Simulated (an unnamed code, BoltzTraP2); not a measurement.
# AlP: band edges, effective masses and transport

Wanted: the gap, valleys, effective masses and constant-relaxation-time transport of AlP.

Main program and level: unnamed code; DFT LDA, scalar-relativistic, plane waves, PAW.

### Step 1. Starting point

Symmetry: P6_3mc, No. 186, hexagonal system. The conventional cell has a = 3.863 Å, b = 3.863 Å, c = 6.341 Å, α = 90.00°, β = 90.00°, γ = 120.00°. Al has 4 P at 2.37 to 2.38 Å nearest. P has 4 Al at 2.37 to 2.38 Å nearest. Farther neighbours are not listed.

### Step 2. A first look on a coarse mesh

A coarse mesh with broad smearing shows cheaply whether there is a gap and how far the cell is from rest. The later settings follow from it.

File input.yaml:

```yaml
crystal:
  lattice:
    - [3.863483, 0.0, 0.0]
    - [-1.931741, 3.345874, 0.0]
    - [0.0, 0.0, 6.341443]
  atoms:
    - { symbol: Al, position: [0.333333, 0.666667, 6.9e-05] }
    - { symbol: Al, position: [0.666667, 0.333333, 0.500069] }
    - { symbol: P, position: [0.333333, 0.666667, 0.374931] }
    - { symbol: P, position: [0.666667, 0.333333, 0.874931] }
kpoints:
  mp_grid: { grid: [6, 6, 4] }
hamiltonian:
  xc: lda
scf:
  occupations: { method: gaussian, width: 0.1 }
output:
  forces: true
  stress: true
  eigenvalues: true
```

Command:

```bash
dft run input.yaml --threads 2 --pin off --max-ram 5120MiB --backend cpu --events-out ev --progress --plain --runs-dir out
```

Numbers of over 12 decimals in the logs are rounded to 6 here.

The log of the run:

```text
Warning: the atoms were moved onto the symmetric positions of the space group found under crystal.symmetry.tolerance 1.0e-5 (fractional; no operation is sought that the atoms, as they stand in a round, miss by more than twice it, and no atom is moved by as much as it), and the run uses the moved positions. Before a round's move an operation carried an atom to 3.86e-6 Å from where it should land, the largest such dist [...]
Engine: dft, x86_64-unknown-linux-gnu
Pseudopotentials: kind: paw
Pseudopotential: Al, paw, valence charge 3, recommended cutoff 420 eV (normal), Al.paw
Pseudopotential: P, paw, valence charge 5, recommended cutoff 420 eV (normal), P.paw
Functional definition: SPW92
  exchange = slater_x
  correlation = pw_c
Crystal: 4 atoms, lattice volume = 81.974 Å³
Basis set: ecut = 420 eV, 1617 PW (Γ)
Bands: 12, of which v1, the nominal top of the filled ones, is band 8 counted from 1 (7 counted from 0)
Symmetry: 12 space group operations
Space group: P63mc (ITA 186), of the structure as read, at distance tolerance 4.3e-5 Å
k-points: 21 of 144 (time reversal used)
Non-local potential: Al, projectors of the file, l = 0: 2, l = 1: 2, l = 2: 1
Non-local potential: P, projectors of the file, l = 0: 2, l = 1: 2, l = 2: 2
PAW form: soft (Blöchl's): semilocal exchange-correlation on the pseudo side does not see the compensation charge
PAW frozen core: Al, regenerated for the run's functional, and the local potential with it (the file was generated under x = pbe(κ = 0.804, μ = 0.219515), c = pbe(β = 0.066725))
PAW frozen core: P, regenerated for the run's functional, and the local potential with it (the file was generated under x = pbe(κ = 0.804, μ = 0.219515), c = pbe(β = 0.066725))
PAW one-centre angular grid: Al, 110 points (default); XC on 64 Gauss nodes
PAW one-centre angular grid: P, 110 points (default); XC on 64 Gauss nodes
Initial density: superposition of atomic densities (neutral atoms: chi_scale 0, normalization atom), corrected by the library's trained network
Initial wavefunctions: pseudopotential atomic-orbital guess
Functional: x = slater, c = lda
SCF iter   1: F=—  HF=-2480.055053 eV  |F-HF|=—  |Δ(HF+E_count)|=         —  Δρ=4.08e-3  dr2=1.35e-2  ethr=1.77e-3  ⟨swp⟩=6.9  Hψ=1956  notcnv=0
preconditioner: auto → none  [insulator: Δε(μ)=1.770 eV  Ē_g=8.352 eV  σ=0.100 eV  W_gap=1.00  n_scr=10 (ndim 8)  ℏωp=16.4 eV  f_vac=0.000  D(μ)=0.00/eV (n_scr^D=0)  ε∞_Penn≈4.9]
SCF iter   2: F=—  HF=-2480.051209 eV  |F-HF|=—  |Δ(HF+E_count)|=   3.84e-3  Δρ=1.84e-3  dr2=1.64e-3  ethr=8.42e-5  ⟨swp⟩=2.3  Hψ=558  notcnv=0
SCF iter   3: F=—  HF=-2480.050878 eV  |F-HF|=—  |Δ(HF+E_count)|=   3.31e-4  Δρ=4.97e-4  dr2=1.77e-4  ethr=1.03e-5  ⟨swp⟩=2.1  Hψ=420  notcnv=0
SCF iter   4: F=—  HF=-2480.050846 eV  |F-HF|=—  |Δ(HF+E_count)|=   3.19e-5  Δρ=3.22e-5  dr2=6.22e-7  ethr=1.11e-6  ⟨swp⟩=2.2  Hψ=381  notcnv=0
SCF iter   5: F=—  HF=-2480.050845 eV  |F-HF|=—  |Δ(HF+E_count)|=   3.74e-7  Δρ=7.37e-6  dr2=2.82e-8  ethr=3.89e-9  ⟨swp⟩=2.8  Hψ=493  notcnv=0
SCF iter   6: F=-2480.050845 eV  HF=-2480.050845 eV  |F-HF|=4.60e-10  |Δ(HF+E_count)|=   1.43e-9  Δρ=1.42e-6  dr2=1.25e-9  ethr=1.76e-10  ⟨swp⟩=4.3  Hψ=1411  notcnv=0
SCF 1 converged in 6 iterations: F = -2480.050845 eV  dr2 = 1.25e-9
  greatest PAW one-centre occupation: 0.777 electrons in one spin orbital (limit 2), on the P atom at site 3 (counted from 0), in its partial waves of l = 0
SCF converged after 6 iterations
Free energy (F): -2480.050845 eV
Harris-Foulkes:  -2480.050845 eV  (|F-HF|=4.60e-10)
Internal energy: -2480.050845 eV  (E = F + TS)
E sigma→0 (E₀):  -2480.050845 eV
Fermi energy:    5.799325 eV
--- Per-component energies (eV) ---
  E_band       = 5.686922
  E_kinetic    = 187.753559
  E_local      = -170.538322  (includes V_loc(G=0)·N_el)
  E_nonlocal   = 93.040997
  E_hartree    = 50.462856
  E_xc         = -201.282035
  E_vxc        = -180.655242  (∫ρ·V_xc dr)
  E_paw        = -1967.012636  (= ΣΔE_a)
  E_vpaw       = -24.839707  (= ΣTr[D̂ρ^β])
  E_aug_tail   = -0.000001  (compensation charges beyond the density's cutoff)
  E_ewald      = -472.821398
  E_core_change = 0.346136  (= ΣΔE_core)
  E_smearing   = -0.000000  (= −TS)
  E_closure    = 0.000000  (closes the sum)
  Σ components = -2480.050845   (vs F -2480.050845, Δ=0.00e0)
--- Forces (eV/Å), atoms counted from 1 ---
  atom   1  Al    -0.00000000     0.00000000    -0.00392958
  atom   2  Al     0.00000000    -0.00000000    -0.00392958
  atom   3  P     -0.00000000     0.00000000     0.00393948
  atom   4  P     -0.00000000    -0.00000000     0.00393948
  max |Σ_I F_I| component: 1.98e-5 eV/Å
--- Stress (GPa, compression-positive) ---
       -1.833437       0.000000      -0.000000
        0.000000      -1.833437       0.000000
       -0.000000       0.000000      -1.865110
  P = ⅓ Tr σ = -1.8440 GPa (-18.440 kbar)
--- Band table (eV; the first three rows and the last of 21) ---
  k-point 0: bands = [... 4 lower, 3.9697, 4.7852, 4.9000, 4.9000, 7.1590, 7.9642, 9.0482, 9.0482]
  k-point 1: bands = [... 4 lower, 4.0847, 4.0847, 4.7376, 4.7376, 7.3748, 8.6425, 9.1581, 9.1581]
  k-point 2: bands = [... 4 lower, 4.3881, 4.3881, 4.3881, 4.3881, 7.9804, 7.9804, 9.5651, 9.5651]
  k-point 20: bands = [... 4 lower, 1.4153, 1.4153, 3.6625, 3.6625, 7.8815, 7.8815, 9.4850, 9.4850]
```

Run time: 1.1 s. Hardware: 2 threads of Intel Xeon Platinum 8375C at 2.90GHz (Ice Lake), shared host; peak memory 0.36 GiB; 2 s of CPU time.

This step gave:

| Quantity | Value |
| --- | --- |
| free energy | -2480.0508 eV |
| pressure | -1.844 GPa |
| energy per atom | -620.0127 eV |
| volume per atom | 20.49 Å³ |
| VBM k | 0, 0, 0 |
| CBM k | 0, -0.5, 0 |
| gap on the ground-state mesh | 1.801 eV |
| direct gap on the ground-state mesh | 2.259 eV |

The cell starts stretched (-1.8 GPa), and the mesh shows a gap of 1.80 eV.

### Step 3. Relaxation

Gaps and masses hang on the geometry, which is therefore relaxed at this level first.

input.yaml, the sections that differ from step 2:

```yaml
kpoints:
  mp_grid: { grid: [9, 9, 4] }
scf:
  occupations: { method: gaussian, width: 0.02 }
output:
  forces: true
  stress: true
  eigenvalues: true
  write_density: true
  write_potential: true
  elf: true
  volumetric_format: npy
relax:
  adjacent_minimum: "off"
  f_tol: 0.005
  max_steps: 80
  cell: { stress_tol: 0.05 }
# crystal, hamiltonian: as in step 2
```

The log of the run:

```text
[...]
Crystal: 4 atoms, lattice volume = 81.974 Å³
Basis set: ecut = 420 eV, 1617 PW (Γ)
Bands: 12, of which v1, the nominal top of the filled ones, is band 8 counted from 1 (7 counted from 0)
Symmetry: 12 space group operations
[...]
k-points: 36 of 324 (time reversal used)
[...]
SCF iter   1: F=—  HF=-2480.065177 eV  |F-HF|=—  |Δ(HF+E_count)|=         —  Δρ=4.17e-3  dr2=1.45e-2  ethr=1.77e-3  ⟨swp⟩=7.9  Hψ=3628  notcnv=0
[...]
SCF iter   6: F=-2480.060680 eV  HF=-2480.060680 eV  |F-HF|=6.42e-10  |Δ(HF+E_count)|=  2.73e-10  Δρ=1.24e-6  dr2=1.25e-9  ethr=1.63e-10  ⟨swp⟩=7.7  Hψ=3332  notcnv=0
SCF 1 converged in 6 iterations: F = -2480.060680 eV  dr2 = 1.25e-9
[...]
relax step   1: F+E_penalty+E_count = -2480.06067984 eV  Δ(F+E_penalty+E_count) = +0.000e0 eV  max|allowed force component| = 1.956e-3 eV/Å  Δτ_max = 0.0000 Å  P = -1.866 GPa  Ω = 81.974 Å³  (6 SCF iters, dr2 threshold 1.00e-7 eV, accepted)
Crystal: 4 atoms, lattice volume = 80.620 Å³
Basis set: ecut = 420 eV, 1581 PW (Γ)
[...]
iter 1 solved again at ethr=8.48e-6 eV; its pass at ethr=3.10e-3 eV (dr2=1.36e-3 eV) is discarded
[...]
SCF iter   4: F=-2480.070898 eV  HF=-2480.070898 eV  |F-HF|=9.52e-8  |Δ(HF+E_count)|=   3.27e-6  Δρ=1.89e-5  dr2=2.19e-7  ethr=2.50e-9  ⟨swp⟩=11.1  Hψ=4218  notcnv=0
SCF 2 converged in 4 iterations: F = -2480.070898 eV  dr2 = 2.19e-7
relax step   2: F+E_penalty+E_count = -2480.07089759 eV  Δ(F+E_penalty+E_count) = -1.022e-2 eV  max|allowed force component| = 2.132e-3 eV/Å  Δτ_max = 0.0004 Å  P = -0.442 GPa  Ω = 80.620 Å³  energy of the carried Pulay correction = +3.774e-4 eV  (4 SCF iters, dr2 threshold 4.00e-7 eV, accepted)
Crystal: 4 atoms, lattice volume = 80.209 Å³
Basis set: ecut = 420 eV, 1569 PW (Γ)
[...]
SCF iter   4: F=-2480.071563 eV  HF=-2480.071563 eV  |F-HF|=8.82e-9  |Δ(HF+E_count)|=   3.36e-7  Δρ=6.03e-6  dr2=2.20e-8  ethr=2.50e-9  ⟨swp⟩=11.6  Hψ=3602  notcnv=0
SCF 3 converged in 4 iterations: F = -2480.071563 eV  dr2 = 2.20e-8
[...]
relax step   3: F+E_penalty+E_count = -2480.07156287 eV  Δ(F+E_penalty+E_count) = -6.653e-4 eV  max|allowed force component| = 3.437e-4 eV/Å  Δτ_max = 0.0000 Å  P = +0.015 GPa  Ω = 80.209 Å³  energy of the carried Pulay correction = +4.931e-4 eV  (4 SCF iters, dr2 threshold 4.00e-7 eV, accepted)
[...]
SCF iter   4: F=-2480.071122 eV  HF=-2480.071122 eV  |F-HF|=8.64e-12  |Δ(HF+E_count)|=  4.87e-11  Δρ=1.24e-7  dr2=1.35e-11  ethr=1.00e-12  ⟨swp⟩=8.5  Hψ=2733  notcnv=0
SCF 4 converged in 4 iterations: F = -2480.071122 eV  dr2 = 1.35e-11
relax step   4: F+E_penalty+E_count = -2480.07112181 eV  Δ(F+E_penalty+E_count) = +4.411e-4 eV  max|allowed force component| = 3.346e-4 eV/Å  Δτ_max = 0.0000 Å  P = +0.007 GPa  Ω = 80.209 Å³  stress off target by 1.02e-2 GPa  SCF on the basis re-selected at this cell (its energy is not comparable with the rows above)  (4 SCF iters)
basis re-selected at this cell: Δ(F+E_penalty+E_count) = +4.411e-4 eV, ΔP = -0.008 GPa vs the last step (what re-selecting the basis moved, of the pressure what is left beyond the Pulay correction that the steps carried, after the strain that the cell walked since its last selection, with what the two solves' SCF thresholds leave and, on support functions, any second-order correction that the steps lacked; it is no m [...]
SCF converged after 4 iterations
Free energy (F): -2480.071122 eV
[...]
Internal energy: -2480.071122 eV  (E = F + TS)
E sigma→0 (E₀):  -2480.071122 eV
Fermi energy:    6.024909 eV
[...]
--- Forces (eV/Å), atoms counted from 1 ---
  atom   1  Al     0.00000000    -0.00000000    -0.00033455
  atom   2  Al    -0.00000000     0.00000000    -0.00033455
  atom   3  P      0.00000000    -0.00000000     0.00033465
  atom   4  P     -0.00000000     0.00000000     0.00033465
  max |Σ_I F_I| component: 1.95e-7 eV/Å
--- Stress (GPa, compression-positive) ---
        0.005211      -0.000000      -0.000000
       -0.000000       0.005211      -0.000000
       -0.000000      -0.000000       0.010227
  P = ⅓ Tr σ = 0.0069 GPa (0.069 kbar)
--- Band table (eV; the first three rows and the last of 36) ---
  k-point 0: bands = [... 4 lower, 4.1649, 4.9876, 5.1118, 5.1118, 7.4490, 8.3532, 9.2833, 9.2833]
  k-point 1: bands = [... 4 lower, 4.2819, 4.2819, 4.9465, 4.9465, 7.6668, 8.9950, 9.3902, 9.3902]
  k-point 2: bands = [... 4 lower, 4.5906, 4.5906, 4.5906, 4.5906, 8.2794, 8.2794, 9.7983, 9.7983]
  k-point 35: bands = [... 4 lower, 1.5370, 1.5370, 3.8470, 3.8470, 8.1174, 8.1174, 9.6920, 9.6920]
--- Relaxed structure (3 steps of the walk, 3 accepted, 1 SCFs on fresh bases) ---
  F+E_penalty+E_count = -2480.07112181 eV   max|allowed force component| = 3.346e-4 eV/Å   (the final SCF, on the basis selected at the relaxed cell)
  cell:  # Å, volume = 80.2095 Å³
    - [3.834705, -2.8652489031807866e-7, 1.0175637040232671e-18]
    - [-1.917352, 3.320952, -5.087819239946502e-19]
    - [1.6702086272526568e-18, 0, 6.298415]
  atoms:
    - { symbol: Al, position: [0.333333, 0.666667, 0.0001392] }
    - { symbol: Al, position: [0.666667, 0.333333, 0.500139] }
    - { symbol: P, position: [0.333333, 0.666667, 0.374861] }
    - { symbol: P, position: [0.666667, 0.333333, 0.874861] }
```

Run time: 7.4 s. Hardware: 2 threads; peak memory 0.42 GiB.

Relaxation path:

| step | energy less that of the first step (eV) | largest force component (eV/Å) | pressure (GPa) | volume (Å³) |
| --- | --- | --- | --- | --- |
| 1 | 0.0000 | 0.0020 | -1.87 | 81.97 |
| 2 | -0.0102 | 0.0021 | -0.44 | 80.62 |
| 3 | -0.0109 | 0.0003 | 0.02 | 80.21 |
| 4* | -0.0104 | 0.0003 | 0.01 | 80.21 |

Relaxation steps marked * repeat the geometry before them on a plane-wave basis chosen anew for their cell, so energy and pressure can jump there.

Forces are held to the 12 operations that the run works with; a distortion that breaks them can't arise in this run.

| conventional cell, symmetrised | before | after | change |
| --- | --- | --- | --- |
| a (Å) | 3.863 | 3.835 | -0.7 % |
| b (Å) | 3.863 | 3.835 | -0.7 % |
| c (Å) | 6.341 | 6.298 | -0.7 % |
| volume (Å³/atom) | 20.49 | 20.05 | -2.2 % |

Final coordinates:

```xyz
4
Lattice="3.8347 0.0000 0.0000 -1.9174 3.3210 0.0000 0.0000 0.0000 6.2984" Properties=species:S:1:pos:R:3 pbc="T T T"
Al    0.0000    2.2140    0.0009
Al    1.9174    1.1070    3.1501
P     0.0000    2.2140    2.3610
P     1.9174    1.1070    5.5102
```

This step gave:

```yaml
free_energy: -2480.0711 eV
pressure: 0.006883 GPa
energy_per_atom: -620.0178 eV
volume_per_atom: 20.05 Å³
cbm_k: 0, 0.4444, 0
gap_on_the_ground_state_mesh: 1.826 eV
direct_gap_on_the_ground_state_mesh: 2.337 eV
```

Electrostatic potential energy in the ac plane at fractional y = 0.333, with atoms of Al and P within 0.2 Å of it. With pseudopotentials it is smooth inside the atoms' cores, unlike the true potential.

Values in eV, 22 rows by 14 columns, each cell a mean:
```
  4   3   2   3   4   4   0 -15 -33 -42 -39 -22  -3   3
  5   5   4   4   5   3  -4 -32 -49 -51 -51 -40 -12   1
  6   7   6   6   6   3  -7 -38 -51 -51 -51 -46 -16   0
  7   8   8   8   7   4  -3 -30 -49 -51 -51 -38 -11   2
  8   9   9   9   8   6   2 -11 -26 -35 -31 -16  -1   5
  9   9   9   9   9   8   6   1  -4  -7  -5   0   4   7
  9   9   9   9   9   8   6   4   2   0   1   3   6   7
  8   9   9   9   8   7   5   0  -4  -6  -5  -1   3   6
  7   8   9   9   8   5   1  -8 -12 -12 -12 -10  -2   4
  6   8   8   8   7   3  -4 -13  -9  -4  -6 -12  -8   0
  5   7   7   7   6   2  -7 -12  -4   2  -1 -10 -10  -1
  5   6   6   6   5   2  -5 -12  -7  -2  -4 -11  -9   0
  5   5   4   4   5   4  -1 -10 -12 -11 -12 -12  -4   2
  5   4   4   4   5   5   4  -2  -7  -9  -8  -4   2   5
  6   5   4   5   6   7   6   4   2   1   1   3   6   7
  8   7   6   6   7   8   8   7   7   6   6   7   8   8
  8   8   8   8   8   9   9   9   8   8   8   9   9   9
  8   8   8   8   8   9   9   9   9   9   9   9   9   9
  8   7   7   7   7   8   9   9   9   9   9   9   9   8
  6   5   5   5   6   7   8   8   8   8   8   8   8   8
  5   4   2   3   4   6   7   6   4   3   4   5   7   7
  4   3   2   2   4   5   5   1  -5  -9  -7  -1   4   5
```
Columns run along a (3.8 Å; values clipped at the 3rd and 97th percentile), rows up along c (6.3 Å). Atoms in or near the plane, at fractional coordinates: Al at (0.67, 0.50), P at (0.67, 0.87).

ELF in the ac plane at fractional y = 0.333, with atoms of Al and P within 0.2 Å of it. It is the smooth field of the valence electrons, not physical close to the nuclei.

Values, 22 rows by 14 columns, each cell a mean:
```
0.75 0.54 0.35 0.44 0.69 0.84 0.87 0.82 0.61 0.37 0.48 0.76 0.87 0.86
0.76 0.54 0.35 0.44 0.70 0.85 0.87 0.71 0.28 0.04 0.13 0.57 0.86 0.86
0.70 0.47 0.28 0.37 0.63 0.80 0.82 0.57 0.12 0.01 0.03 0.38 0.80 0.82
0.59 0.36 0.20 0.27 0.51 0.72 0.77 0.63 0.29 0.12 0.19 0.51 0.76 0.75
0.44 0.22 0.11 0.16 0.36 0.61 0.74 0.79 0.76 0.72 0.74 0.78 0.76 0.67
0.30 0.13 0.06 0.09 0.23 0.49 0.70 0.84 0.90 0.92 0.91 0.87 0.76 0.59
0.19 0.08 0.04 0.06 0.14 0.36 0.61 0.83 0.91 0.93 0.92 0.86 0.70 0.47
0.15 0.09 0.07 0.08 0.13 0.26 0.46 0.72 0.84 0.89 0.87 0.77 0.56 0.34
0.23 0.19 0.18 0.19 0.22 0.28 0.34 0.41 0.44 0.45 0.45 0.42 0.37 0.30
0.47 0.44 0.42 0.43 0.46 0.47 0.38 0.13 0.04 0.04 0.04 0.07 0.28 0.44
0.67 0.63 0.60 0.61 0.66 0.67 0.55 0.15 0.07 0.13 0.10 0.06 0.41 0.65
0.79 0.74 0.71 0.72 0.77 0.79 0.73 0.32 0.05 0.13 0.06 0.16 0.63 0.79
0.79 0.76 0.72 0.74 0.78 0.80 0.76 0.48 0.15 0.04 0.07 0.33 0.71 0.80
0.74 0.71 0.69 0.70 0.73 0.73 0.69 0.52 0.30 0.15 0.21 0.43 0.65 0.73
0.65 0.64 0.63 0.64 0.64 0.62 0.55 0.41 0.28 0.20 0.23 0.35 0.50 0.60
0.51 0.56 0.57 0.57 0.53 0.45 0.35 0.23 0.16 0.13 0.14 0.20 0.30 0.41
0.37 0.47 0.51 0.49 0.41 0.29 0.19 0.10 0.07 0.06 0.06 0.08 0.15 0.24
0.25 0.35 0.41 0.39 0.30 0.18 0.11 0.06 0.05 0.04 0.04 0.05 0.08 0.14
0.19 0.25 0.29 0.27 0.21 0.15 0.13 0.12 0.12 0.12 0.12 0.12 0.12 0.13
0.24 0.22 0.22 0.22 0.23 0.26 0.30 0.34 0.36 0.36 0.36 0.35 0.31 0.28
0.44 0.31 0.22 0.26 0.39 0.54 0.62 0.65 0.64 0.63 0.63 0.65 0.64 0.58
0.64 0.44 0.28 0.35 0.57 0.74 0.80 0.79 0.75 0.70 0.72 0.78 0.80 0.77
```
Columns run along a (3.8 Å), rows up along c (6.3 Å). Atoms in or near the plane, at fractional coordinates: Al at (0.67, 0.50), P at (0.67, 0.87).

Valence density in the ac plane at fractional y = 0.333, with atoms of Al and P within 0.2 Å of it. It is the smooth field of the valence electrons, not physical close to the nuclei.

Values in e/Å³, 22 rows by 14 columns, each cell a mean:
```
0.25 0.18 0.15 0.16 0.22 0.34 0.50 0.68 0.66 0.57 0.62 0.69 0.57 0.40
0.27 0.19 0.15 0.16 0.23 0.39 0.59 0.73 0.51 0.26 0.38 0.67 0.68 0.47
0.24 0.16 0.12 0.14 0.21 0.36 0.58 0.66 0.36 0.10 0.22 0.57 0.66 0.45
0.19 0.12 0.09 0.11 0.16 0.30 0.49 0.65 0.52 0.35 0.43 0.62 0.57 0.37
0.14 0.08 0.06 0.07 0.11 0.21 0.36 0.60 0.72 0.75 0.74 0.65 0.44 0.27
0.10 0.06 0.05 0.05 0.08 0.15 0.25 0.45 0.62 0.72 0.67 0.51 0.32 0.19
0.08 0.05 0.04 0.04 0.06 0.11 0.19 0.32 0.44 0.51 0.48 0.37 0.23 0.14
0.07 0.05 0.05 0.05 0.07 0.10 0.16 0.25 0.32 0.36 0.34 0.27 0.19 0.12
0.09 0.07 0.07 0.07 0.09 0.12 0.15 0.19 0.20 0.20 0.20 0.19 0.17 0.13
0.14 0.12 0.12 0.12 0.13 0.16 0.17 0.14 0.10 0.08 0.09 0.12 0.17 0.17
0.20 0.19 0.18 0.18 0.19 0.21 0.21 0.14 0.08 0.06 0.07 0.11 0.19 0.22
0.27 0.27 0.26 0.26 0.27 0.28 0.26 0.18 0.10 0.07 0.08 0.14 0.24 0.27
0.30 0.30 0.31 0.31 0.30 0.29 0.28 0.21 0.14 0.10 0.11 0.18 0.26 0.29
0.27 0.29 0.31 0.30 0.29 0.26 0.23 0.20 0.16 0.14 0.15 0.18 0.22 0.24
0.22 0.25 0.26 0.25 0.23 0.20 0.17 0.14 0.13 0.12 0.12 0.14 0.16 0.18
0.16 0.18 0.20 0.19 0.17 0.14 0.11 0.09 0.08 0.07 0.08 0.08 0.10 0.12
0.11 0.13 0.14 0.14 0.12 0.10 0.08 0.06 0.05 0.05 0.05 0.06 0.07 0.09
0.09 0.10 0.11 0.11 0.09 0.08 0.06 0.05 0.05 0.04 0.05 0.05 0.06 0.07
0.08 0.09 0.09 0.09 0.09 0.08 0.07 0.07 0.07 0.07 0.07 0.07 0.07 0.07
0.10 0.09 0.09 0.09 0.10 0.10 0.11 0.12 0.12 0.13 0.13 0.12 0.11 0.10
0.14 0.12 0.11 0.11 0.13 0.16 0.20 0.24 0.28 0.29 0.28 0.25 0.21 0.18
0.19 0.15 0.13 0.14 0.18 0.24 0.32 0.43 0.50 0.52 0.51 0.46 0.36 0.27
```
Columns run along a (3.8 Å), rows up along c (6.3 Å). Atoms in or near the plane, at fractional coordinates: Al at (0.67, 0.50), P at (0.67, 0.87).

### Step 4. Tight relaxation

The runs that follow take small differences, which need a base closer to rest than an ordinary relaxation gives.

File input.yaml:

```yaml
crystal:
  lattice:
    - [3.8347049651, -2.865e-07, 0.0]
    - [-1.9173522344, 3.3209520591, 0.0]
    - [0.0, 0.0, 6.2984148742]
  atoms:
    - { symbol: Al, position: [0.3333333333, 0.6666666667, 0.0001392002] }
    - { symbol: Al, position: [0.6666666667, 0.3333333333, 0.5001392002] }
    - { symbol: P, position: [0.3333333333, 0.6666666667, 0.3748607998] }
    - { symbol: P, position: [0.6666666667, 0.3333333333, 0.8748607998] }
kpoints:
  mp_grid: { grid: [9, 9, 4] }
hamiltonian:
  xc: lda
scf:
  occupations: { method: fixed }
output:
  forces: true
  stress: true
  eigenvalues: true
relax:
  adjacent_minimum: "off"
  f_tol: 0.001
  max_steps: 60
  cell: { stress_tol: 0.01 }
```

The log of the run:

```text
[...]
Crystal: 4 atoms, lattice volume = 80.209 Å³
Basis set: ecut = 420 eV, 1569 PW (Γ)
Bands: 12, of which v1, the nominal top of the filled ones, is band 8 counted from 1 (7 counted from 0)
Symmetry: 12 space group operations
[...]
k-points: 36 of 324 (time reversal used)
[...]
--- Relaxed structure (2 steps of the walk, 2 accepted, 1 SCFs on fresh bases) ---
[...]
cell:  # Å, volume = 80.2141 Å³
    - [3.834749, -2.8652272809336743e-7, 0]
    - [-1.917374, 3.320990, 0]
    - [0.0, 0.0, 6.298633]
  atoms:
    - { symbol: Al, position: [0.333333, 0.666667, 0.000139708] }
    - { symbol: Al, position: [0.666667, 0.333333, 0.500140] }
    - { symbol: P, position: [0.333333, 0.666667, 0.374860] }
    - { symbol: P, position: [0.666667, 0.333333, 0.874860] }
[key lines of the parts left out:]
SCF converged after 4 iterations
Free energy (F): -2480.071121 eV
Fermi energy:    5.111251 eV
P = ⅓ Tr σ = 0.0017 GPa (0.017 kbar)
```

The job ended after 5.1 s (2 threads; peak memory 0.41 GiB; 9.8 s of CPU time).

Little changed from the start: no atom moved by 0.005 Å and no cell edge by 0.1 %.

Numbers from this step:

| Quantity | Value |
| --- | --- |
| pressure | 0.001697 GPa |
| gap on the ground-state mesh | 1.827 eV |

(Continued in part 2 of 3.)

[Launcher and loader lines and one remark on files are left out of these logs.]

[Logs are printed without paths, hosts, clocks, repeated set-up lines and the standing remarks that a program may print on its own settings, such as how far it seeks lower states.]

[Hosts, paths, dates, database ids (printed as entryN), source tags and the programs' standing remarks are cut or masked in the printed files.]
